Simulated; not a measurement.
The magnon branches computed for KNiF3, space group Pm-3m.

Level of theory: PBEsol with U = 6 eV on Ni d; plane-wave spin-polarised DFT, collinear, PAW, exchange couplings from one run's states; PAW set soft_1. Run with cutoff 420 eV, 4×8×8 k-mesh, Fermi-Dirac occupations, smearing width 0.05 eV, search for lower states off, 4×8×8 mesh for the sums, bands up to c96, strain -0.02, strain kind isotropic, PAW set soft 1, starting moments 0 0 1.7 -1.7 0 0 0 0 0 0 μB. Functional: PBEsol with U = 6 eV on Ni d. The state is antiferromagnetic and need not be the lowest. Couplings at constrained moments. The cell is a database entry; whether it is the phase that this substance takes at low temperature was not checked, so the results belong to this structure alone. The program's own search for lower states was off in the run that this rests on.

The database entry behind the starting cell differs from later determinations by our own check (about 0.35 % short), so it need not match the best structure at ambient conditions.

Adiabatic magnons with no anisotropy gap and no damping. The magnon branches at the labelled points (meV):

| point | branch 1 | branch 2 |
| --- | --- | --- |
| Γ | 0.0 | 0.0 |
| 0.45 of the way | 60.8 | 60.8 |
| X | 79.4 | 79.4 |
| 0.45 of the way | 80.9 | 80.9 |
| U | 84.7 | 84.7 |
| 0.45 of the way | 85.9 | 85.9 |
| K | 84.7 | 84.7 |
| 0.55 of the way | 66.5 | 66.5 |
| Γ | 0.0 | 0.0 |
| 0.45 of the way | 57.7 | 57.7 |
| L | 88.2 | 88.2 |
| 0.45 of the way | 87.0 | 87.0 |
| W | 85.5 | 85.5 |

The magnon branches as a text plot (rows in meV):

```
   86.3 |                ***********                  ***********
   82.6 |              **           *
   79.0 |         *****              *               *
   75.3 |        *                    *             *
   71.6 |       *
   67.9 |      *                       **          *
   64.3 |
   60.6 |     *
   56.9 |                                *        *
   53.3 |    *
   49.6 |
   45.9 |                                        *
   42.2 |   *                             *
   38.6 |
   34.9 |                                       *
   31.2 |                                  *
   27.5 |  *
   23.9 |                                      *
   20.2 |
   16.5 |                                   *
   12.9 | *                                   *
    9.2 |
    5.5 |
    1.8 |*                                   *
         Γ           X   U      K            Γ          L       W
```

Question: What does this show?

The highest branch reaches 88.2 meV on this path, at L. No branch goes negative on this path. Without anisotropy a common turn of all spins costs nothing, so the lowest branch starts at zero at Γ. It rises linearly in q, as in an antiferromagnet.

Run time: 1.7 min on 4 threads of Intel Xeon Platinum 8488C (Sapphire Rapids), shared host (SCF, exchange couplings and bands, PBEsol+U, spin-polarised, KNiF3, 10 atoms, k-mesh 4×8×8, cutoff 420 eV).

[Logs and program files are shortened in this print: banners, set-up blocks, solver, clock and traceback lines can be left out without a mark of their own.]

[Logs are printed without paths, hosts, clocks, repeated set-up lines and the standing remarks that a program may print on its own settings, such as how far it seeks lower states.]

[Hosts, paths, dates, database ids (printed as entryN), source tags and the programs' standing remarks are cut or masked in the printed files.]

[Where a cell is said to come from a database of computed structures, the database is the Materials Project.]
